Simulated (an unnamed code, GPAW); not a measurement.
# WSeS (model structure): what the settings do to the optical spectrum

Aim: to see which settings the spectrum of WSeS (model structure) depends on. The structure is a model built here, which may or may not match a known phase. The cell is first relaxed with the unnamed code.

Method: DFT, RPBE, plane-wave PAW (GPAW data sets), scalar-relativistic, RPA, optical limit, in GPAW 26.7.0.

**1. The starting structure**

The cell holds 3 atoms: 1 W, 1 Se and 1 S. Its edges and angles: a = 3.273 Å, b = 3.273 Å, c = 30.288 Å, α = 90.0°, β = 90.0°, γ = 60.0°. The S of the upper face replaced by Se in a single layer of WS2. Vacuum lies along c. The height across the vacuum is the one that the program set for its solve, not the one typed.

**2. Relaxation**

The structure was built or cut out here, so it is relaxed before any spectrum is computed.

This step: DFT, RPBE, plane-wave PAW, default files, scalar-relativistic, relaxation (unnamed code).

File input.yaml:

```yaml
crystal:
  lattice:
    - [3.2726048412, 0.0, 0.0]
    - [1.6363024206, 2.834158929, 0.0]
    - [0.0, 0.0, 19.130357]
  atoms:
    - { symbol: W, position: [0.3333333333, 0.3333333333, 0.4989817] }
    - { symbol: Se, position: [0.0, 0.0, 0.58478563] }
    - { symbol: S, position: [0.0, 0.0, 0.41521437] }
  periodic: [true, true, false]
kpoints:
  mp_grid: { grid: [8, 8, 1] }
scf:
  occupations: { method: fermi_dirac, width: 0.05 }
hamiltonian:
  xc: rpbe
output:
  forces: true
  stress: true
relax:
  f_tol: 0.02
  max_steps: 50
  cell: {}
```

The run is started by

```sh
> dft run input.yaml --threads 1 --pin off --max-ram 4096MiB --backend cpu --events-out ev --progress --plain --runs-dir out
```

Numbers of over 12 decimals in the logs are rounded to 6 here.

Log:

```text
[...]
F+E_penalty+E_count = -16780.23556452 eV   max|allowed force component| = 6.336e-3 eV/Å   (the final SCF, on the basis selected at the relaxed cell)
  cell:  # Å, volume = 281.7791 Å³
    - [3.277588, 0, 0]
    - [1.638794, 2.838475, 0]
    - [0, 0, 30.287917]
  atoms:
    - { symbol: W, position: [0.333333, 0.333333, 0.313661] }
    - { symbol: Se, position: [-5.122633586062538e-18, 1.953170136088153e-17, 0.370241] }
    - { symbol: S, position: [-5.428532873710377e-18, 1.953170136088153e-17, 0.262880] }
[key lines of the parts left out:]
SCF converged after 8 iterations
Free energy (F): -16780.235565 eV
Fermi energy:    -4.460839 eV
P = ½ c Tr σ = 0.0047 N/m
```

Elapsed: 30 s, on 1 thread of Arm Neoverse V2, shared host; peak memory 0.45 GiB.

With the open boundary the program solves in a cell lengthened to 30.3 Å along the normal; volumes below are of that cell.

Relaxation path:

```
step  energy less that of the first step (eV)  largest force component (eV/Å)  volume (Å³)
   1                                   0.0000                          2.0027       280.92
   2                                  -0.0379                          1.2122       282.45
   3                                  -0.0686                          0.0678       282.56
   4                                  -0.0689                          0.0275       281.47
   5                                  -0.0689                          0.0064       281.78
  6*                                  -0.0690                          0.0063       281.78
```

Relaxation steps marked * repeat the geometry before them on a plane-wave basis chosen anew for their cell, so energy and pressure can jump there.

Forces are held to the 6 operations that the run works with; a distortion that breaks them can't arise in this run.

```
cell as run  before  after  change
      a (Å)   3.273  3.278  +0.2 %
      b (Å)   3.273  3.278  +0.2 %
```

The atoms that moved most (Å, along periodic axes as changes of fractional coordinates times the final cell, across vacuum about the mean position):

```csv
atom,dx,dy,dz,length
W1,0.000,0.000,-0.046,0.046
Se2,0.000,0.000,0.027,0.027
S3,0.000,0.000,0.019,0.019
```

The relaxed structure:

```cif
data_structure
_symmetry_space_group_name_H-M 'P 1'
_symmetry_Int_Tables_number 1
_cell_length_a 3.2776
_cell_length_b 3.2776
_cell_length_c 30.2879
_cell_angle_alpha 90.000
_cell_angle_beta 90.000
_cell_angle_gamma 60.000
_cell_volume 281.78
loop_
_atom_site_label
_atom_site_type_symbol
_atom_site_fract_x
_atom_site_fract_y
_atom_site_fract_z
_atom_site_occupancy
W1 W 0.33333 0.33333 0.31366 1
Se2 Se 0.00000 0.00000 0.37024 1
S3 S 0.00000 0.00000 0.26288 1
```

The relaxation ends with a largest force component of 0.0063 eV/Å.

**3. Ground state**

First the ground state: is it a metal or has it a gap?

This step: DFT, RPBE, plane-wave PAW (GPAW data sets), scalar-relativistic, ground state (GPAW 26.7.0).

The cell differs from the one that the last finished run ended in (c 30.288 → 19.130 Å).

File gs.py:

```python
from ase import Atoms
from ase.dft.bandgap import bandgap
from gpaw import GPAW, PW, FermiDirac

atoms = Atoms(['W', 'Se', 'S'],
              cell=[[3.277588124466, 0.000000000029, 0.000000000000],
                    [1.638794062208, 2.838474578944, 0.000000000000],
                    [0.000000000000, 0.000000000000, 19.130357000000]],
              scaled_positions=[[0.333333333333, 0.333333333333, 0.495409514700],
                                [1.000000000000, 0.000000000000, 0.584989728300],
                                [1.000000000000, 0.000000000000, 0.415010271700]],
              pbc=[True, True, False])
atoms.calc = GPAW(mode=PW(450), xc='RPBE', kpts={'size': (8, 8, 1), 'gamma': True},
                  occupations=FermiDirac(0.05), maxiter=150, txt='gs.txt')
print('energy (eV)', atoms.get_potential_energy())
print('Fermi level (eV)', atoms.calc.get_fermi_level())
print('valence electrons', atoms.calc.get_number_of_electrons())
print('gap (eV)', bandgap(atoms.calc, output=None)[0])
print('direct gap (eV)', bandgap(atoms.calc, direct=True, output=None)[0])
atoms.calc.write('gs.gpw')
```

The run is started by

```sh
> OMP_NUM_THREADS=1 python gs.py
```

Log:

```text
__  _  _
 | _ |_)|_||  |
 |__||  | ||/\| - 26.7.0

Versions:
  Python: 3.12.14
  ASE:    3.29.0
  Numpy:  2.5.5
  Scipy:  1.18.1
  Libxc:  7.0.0

Input parameters:
  mode=PW(ecut=450.000000),
  kpts=MonkhorstPack(size=(8, 8, 1), gamma=True),
  maxiter=150,
  occupations=Occupations(name='fermi-dirac', width=0.05, fixmagmom=False),
  xc=XC(name='RPBE')

Diagonalizing LCAO Hamiltonian
Converting LCAO to pw mode

[...]
|         18 |         4.111 |     0.000 |
|         19 |         4.271 |     0.000 |

Gap: 1.865 eV
Transition (v -> c):
  (s=0, k=0, n=12, [0.00, 0.00, 0.00]) -> (s=0, k=4, n=13, [0.38, -0.25, 0.00])
Direct/indirect transitions are different
Direct gap: 1.999 eV
Transition at: (s=0, k=4, n=12, [0.38, -0.25, 0.00])
vacuum-level: 4.398  # V

--- standard output ---
energy (eV) -20.024906
Fermi level (eV) -0.072907
valence electrons 26.0
gap (eV) 1.865099
direct gap (eV) 1.998543
[key lines of the parts left out:]
Converged in 15 steps
Free energy:     -20.024906
dipole moment: (-37.021380, -21.374304, 0.052899)  # |e|*Ang
```

Read-outs, printed or worked out from the files:

| Quantity | Value |
| --- | --- |
| energy | -20.02 eV |
| Fermi energy | -0.07291 eV |
| gap on the k-mesh | 1.865 eV |
| direct gap on the mesh | 1.999 eV |
| electrons | 26 |

There is a gap, 1.87 eV on this mesh (points off the mesh can give less), so no carriers' term is needed.

**4. Bands for the response**

At the fixed density, many empty bands are solved on the mesh of the response, since the spectrum sums over them.

This step: DFT, RPBE, plane-wave PAW (GPAW data sets), scalar-relativistic, bands at fixed density (GPAW 26.7.0).

File nscf.py:

```python
from ase.dft.bandgap import bandgap
from gpaw import GPAW, FermiDirac

calc = GPAW('gs.gpw').fixed_density(kpts={'size': (24, 24, 1), 'gamma': True}, nbands=52, convergence={'bands': 46},
                                    occupations=FermiDirac(0.001), txt='nscf.txt')
print('gap (eV)', bandgap(calc, output=None)[0])
print('direct gap (eV)', bandgap(calc, direct=True, output=None)[0])
print('top band over the Fermi level (eV)', min(calc.get_eigenvalues(kpt=k)[45] for k in range(len(calc.get_ibz_k_points()))) - calc.get_fermi_level())
calc.write('full.gpw', mode='all')
```

The run is started by

```sh
> OMP_NUM_THREADS=1 python nscf.py
```

Log:

```text
Diagonalizing LCAO Hamiltonian
Converting LCAO to pw mode
convergence criteria:
- Maximum integral of absolute [eigenst]ate change: 4e-08 eV^2 / valence electron
maximum number of iterations: 150

SCF iterations
|iter     |      energy | eigst |  dens |
|iter:   1||             | +3.37 |       |
|iter:   2||             | +1.99 |       |
|iter:   3||             | +1.00 |       |
[...]
|iter:  14||             | -6.68 |       |
|iter:  15||             | -7.05 |       |
|iter:  16||             | -7.40c|       |
SCF steps: 16
  __  _  _
 | _ |_)|_||  |
 |__||  | ||/\| - 26.7.0

Versions:
  Python: 3.12.14
  ASE:    3.29.0
  Numpy:  2.5.5
  Scipy:  1.18.1
  Libxc:  7.0.0

Input parameters:
  mode=PW(ecut=450.000000),
  convergence={'bands': 46},
  gpts=array([18, 18, 96]),
  kpts=MonkhorstPack(size=(24, 24, 1), gamma=True),
  maxiter=150,
  nbands=52,
  occupations=Occupations(name='fermi-dirac', width=0.001, fixmagmom=False),
  parallel={},
  xc=XC(name='RPBE')

--- standard output ---
gap (eV) 1.617832
direct gap (eV) 1.617832
top band over the Fermi level (eV) 17.099893
```

Read-outs, printed or worked out from the files:

```
gap on the k-mesh      : 1.618 eV
direct gap on the mesh : 1.618 eV
```

**5. Dielectric function, RPA**

Transitions between filled and empty bands, summed over the zone, give the optical response, so mesh, band count and broadening shape it.

The induced potential is part of this response.

This step: DFT, RPBE, plane-wave PAW (GPAW data sets), scalar-relativistic, RPA, optical limit (GPAW 26.7.0).

File df.py:

```python
from gpaw.response.df import DielectricFunction

df = DielectricFunction('full.gpw', frequencies={'type': 'nonlinear', 'domega0': 0.03, 'omega2': 8},
                        ecut=50,
                        eta=0.1,
                        nbands=46,
                        truncation='2D',
                        txt='df.txt')
for direction in ['x', 'z']:
    df.get_polarizability(xc='RPA', direction=direction, filename=f'df_{direction}.csv')
```

The run is started by

```sh
> OMP_NUM_THREADS=1 python df.py
```

Log:

```text
Using integrator: PointIntegrator
NonLinearFrequencyDescriptor(from 0.000 to 97.120 eV, 538 points)
Nonperiodic BCs:  [False False  True]
Using integrator: PointIntegrator
NonLinearFrequencyDescriptor(from 0.000 to 97.120 eV, 538 points)
Nonperiodic BCs:  [False False  True]

Calculating chi0 body with:
    Ground state adapter containing:
    Number of spins: 1
    Number of kpoints: 576
    Number of irreducible kpoints: 61
    Number of completely occupied states: 13
    Number of partially occupied states: 13

    Linear response parametrization:
    q_c: [0.0, 0.0, 0.0]
[...]
Calculating chi0 optical extensions with:
    Ground state adapter containing:
    Number of spins: 1
    Number of kpoints: 576
    Number of irreducible kpoints: 61
    Number of completely occupied states: 13
    Number of partially occupied states: 13

    Linear response parametrization:
    Number of frequency points: 538
    Planewave cutoff: 50.0
    Number of bands: 46
    Number of planewaves: 125
    Broadening (eta): 0.1
Integrating chi0 head and wings.

Symmetries of q_c:
    Direct symmetries (Uq -> q): 6
    Indirect symmetries (TUq -> q): 6
In total 12 allowed symmetries.

61 groups of equivalent kpoints. 89.409722% reduction.

Integral kind: spectral function wings
```

Numbers from this step:

* static polarisability along x: 6.088 Å
* strongest absorbance peak: 4.007 eV
* peak absorbance: 17.23 %

The absorbance of the free sheet, E ∥ x has structure finer than the step of the table below, so its rows give means over 0.5 eV, whole bins alone (the curve runs from 0 to 17.1 eV). Peaks (eV: height): 3.02: 16.9, 4.02: 17.2, 6.44: 14.6, 10.95: 11.1.

Values under the direct gap are tails of Lorentzian lines. The absorbance of the free sheet, E ∥ x by photon energy; means over each step:

```
photon energy (eV)  absorbance of the free sheet, E ∥ x (%)
               0.5                                   0.0214
               1.0                                    0.113
               1.5                                    0.997
               2.0                                     3.23
               2.5                                     8.06
               3.0                                     15.4
               3.5                                     14.2
               4.0                                     16.1
               4.5                                     14.3
               5.0                                     12.7
               5.5                                     13.2
               6.0                                     12.8
               6.5                                     13.9
               7.0                                     12.7
               7.5                                     8.81
               8.0                                     9.36
               8.5                                     8.24
               9.0                                     9.01
               9.5                                     9.52
              10.0                                     9.68
              10.5                                     10.1
              11.0                                     10.7
              11.5                                     9.87
              12.0                                     9.03
              12.5                                     8.60
              13.0                                     8.11
              13.5                                     6.74
              14.0                                     6.71
              14.5                                     6.76
              15.0                                     5.91
              15.5                                     5.60
              16.0                                     4.98
              16.5                                     4.38
```

**6. Scissors of 1.5 eV**

A scissors shift moves all empty bands up rigidly, as a cheap stand-in for the quasiparticle correction.

df.py: that of step 5 with these lines changed.

```diff
@@ -7,4 +7,5 @@
                         truncation='2D',
+                        eshift=1.5,
                         txt='df.txt')
-for direction in ['x', 'z']:
+for direction in ['x']:
     df.get_polarizability(xc='RPA', direction=direction, filename=f'df_{direction}.csv')
```

The run is started by

```sh
> OMP_NUM_THREADS=1 python df.py
```

Log:

```text
Using integrator: PointIntegrator
NonLinearFrequencyDescriptor(from 0.000 to 97.120 eV, 538 points)
Nonperiodic BCs:  [False False  True]
Using integrator: PointIntegrator
NonLinearFrequencyDescriptor(from 0.000 to 97.120 eV, 538 points)
Nonperiodic BCs:  [False False  True]

Calculating chi0 body with:
    Ground state adapter containing:
    Number of spins: 1
    Number of kpoints: 576
    Number of irreducible kpoints: 61
    Number of completely occupied states: 13
    Number of partially occupied states: 13

    Linear response parametrization:
    q_c: [0.0, 0.0, 0.0]
[...]
Calculating chi0 optical extensions with:
    Ground state adapter containing:
    Number of spins: 1
    Number of kpoints: 576
    Number of irreducible kpoints: 61
    Number of completely occupied states: 13
    Number of partially occupied states: 13

    Linear response parametrization:
    Number of frequency points: 538
    Planewave cutoff: 50.0
    Number of bands: 46
    Number of planewaves: 125
    Broadening (eta): 0.1
Integrating chi0 head and wings.

Symmetries of q_c:
    Direct symmetries (Uq -> q): 6
    Indirect symmetries (TUq -> q): 6
In total 12 allowed symmetries.

61 groups of equivalent kpoints. 89.409722% reduction.

Integral kind: spectral function wings
```

This step gave:

- static polarisability along x: 4.415 Å
- strongest absorbance peak: 4.528 eV
- peak absorbance: 23.27 %

The absorbance of the free sheet has structure finer than the step of the table below, so its rows give means over 0.5 eV, whole bins alone (the curve runs from 0 to 17.1 eV). Peaks (eV: height): base run 3.02: 16.9, 4.02: 17.2, 6.44: 14.6, 10.95: 11.1; scissors of 1.5 eV 4.52: 23.3, 5.51: 22.1, 12.50: 12.5.

The runs together. Table of absorbance of the free sheet by photon energy; means over each step:

| photon energy (eV) | base run (%) | scissors of 1.5 eV (%) |
| --- | --- | --- |
| 0.5 | 0.0214 | 0.00565 |
| 1.0 | 0.113 | 0.0231 |
| 1.5 | 0.997 | 0.0593 |
| 2.0 | 3.23 | 0.134 |
| 2.5 | 8.06 | 0.327 |
| 3.0 | 15.4 | 1.96 |
| 3.5 | 14.2 | 5.56 |
| 4.0 | 16.1 | 12.1 |
| 4.5 | 14.3 | 21.4 |
| 5.0 | 12.7 | 19.2 |
| 5.5 | 13.2 | 20.8 |
| 6.0 | 12.8 | 18.2 |
| 6.5 | 13.9 | 15.9 |
| 7.0 | 12.7 | 16.2 |
| 7.5 | 8.81 | 15.5 |
| 8.0 | 9.36 | 16.6 |
| 8.5 | 8.24 | 15.0 |
| 9.0 | 9.01 | 10.4 |
| 9.5 | 9.52 | 10.9 |
| 10.0 | 9.68 | 9.57 |
| 10.5 | 10.1 | 10.4 |
| 11.0 | 10.7 | 10.9 |
| 11.5 | 9.87 | 11.0 |
| 12.0 | 9.03 | 11.4 |
| 12.5 | 8.60 | 12.0 |
| 13.0 | 8.11 | 11.0 |
| 13.5 | 6.74 | 10.1 |
| 14.0 | 6.71 | 9.58 |
| 14.5 | 6.76 | 9.02 |
| 15.0 | 5.91 | 7.50 |
| 15.5 | 5.60 | 7.43 |
| 16.0 | 4.98 | 7.46 |
| 16.5 | 4.38 | 6.52 |

The static polarisability goes from 6.09 to 4.42 Å and the strongest peak, at 4.01 eV before, now lies at 4.53 eV.

[end of part 1 of 2]

[Machine, clock and banner lines and Python warnings are left out of the logs.]

[Logs are printed without paths, hosts, clocks, repeated set-up lines and the standing remarks that a program may print on its own settings, such as how far it seeks lower states.]

[Hosts, paths, dates, database ids (printed as entryN), source tags and the programs' standing remarks are cut or masked in the printed files.]
